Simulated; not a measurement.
## InAs (F-43m): pressure against volume, fitted and tested on a withheld row

The database entry behind the starting cell differs from later determinations by our own check (about 0.4 % short), so it need not match the best structure at ambient conditions.

System: InAs (F-43m), 1 As and 1 In in the cell. From the study “InAs (F-43m): zone-centre modes under pressure”.

Method: DFT PBEsol, scalar-relativistic, plane waves, PAW; PAW set soft_1. Settings shared by all rows: cutoff 420 eV, 12×12×12 k-mesh, Gaussian occupations. The PAW files were made for PBE; the program adapts parts of them to the functional of the run, but their partial waves stay those of PBE, an approximation that was not tested in this session. Only the zone centre was solved, so an instability at another wavevector cannot show here. The k mesh is shifted off Γ, so the gap on the mesh misses a band edge that lies there. The shift also lowers the symmetry that the program can use, which splits degenerate modes slightly; labels are left out.

Each row is one cell with its response, relaxed at fixed volume as far as symmetry leaves anything free; energies are extrapolated to zero smearing, and E0 is that at rest; shape and atoms are relaxed in each cell where symmetry leaves them free; all runs use 12×12×12 k points and Gaussian smearing of 0.015 eV.

Computed values, one withheld:

```csv
volume (Å³/atom),pressure (GPa)
25.377,7.52
25.941,5.65
26.504,3.99
27.068,2.50
27.632,1.18
27.914,0.57
28.196,0.00
28.76,?
29.324,-1.99
29.888,-2.82
```

What pressure should the row at volume = 28.76 Å³/atom hold? Fit a suitable law to the other rows.

**Law.** The bulk modulus is B = −dP/d ln V, and it changes with volume, so the pressure is fitted as a parabola in u = ln(V/27.914). In symbols, P = c0 + c1 u + c2 u², with pressure in GPa.

**Fit.** Least squares on 9 rows gives c0 = 0.56021, c1 = -59.0732 and c2 = 144.181.

```
volume (Å³/atom)          u  computed     fit  computed − fit
          25.377  -0.095285      7.52   7.498           0.022
          25.941  -0.073304      5.65   5.665          -0.015
          26.504  -0.051833      3.99   4.009          -0.019
          27.068  -0.030776      2.50   2.515          -0.015
          27.632  -0.010154      1.18   1.175           0.005
          27.914          0      0.57   0.560           0.010
          28.196   0.010052      0.00  -0.019           0.019
          29.324   0.049278     -1.99  -2.001           0.011
          29.888   0.068329     -2.82  -2.803          -0.017
```

At V = 27.914, where u = 0, the slope gives B = −dP/d ln V = 59.1 GPa. The fit crosses zero pressure at u = 0.00971, V = 28.19 Å³/atom.

**Prediction.** At volume = 28.76 Å³/atom, u = 0.029857, so the law predicts -1.075 GPa. The computed value is -1.05 GPa, 0.025 above the prediction. The row lies between fitted rows, so this is an interpolation. The miss is 1.6 times the rms residual of the fit, 0.016.

Measured cost of this study's runs, whether or not they are used above (PBEsol, InAs, 2 atoms, k-mesh 12×12×12, cutoff 420 eV), all on 4 threads of Intel Xeon 6975P-C (Granite Rapids), shared host:

| run | runs | wall time |
| --- | --- | --- |
| cell relaxation | 11 | 5.7 to 9.3 s each |
| DFPT phonons | 10 | 20 to 29 s each |

[Logs are printed without paths, hosts, clocks, repeated set-up lines and the standing remarks that a program may print on its own settings, such as how far it seeks lower states.]

[Hosts, paths, dates, database ids (printed as entryN), source tags and the programs' standing remarks are cut or masked in the printed files.]
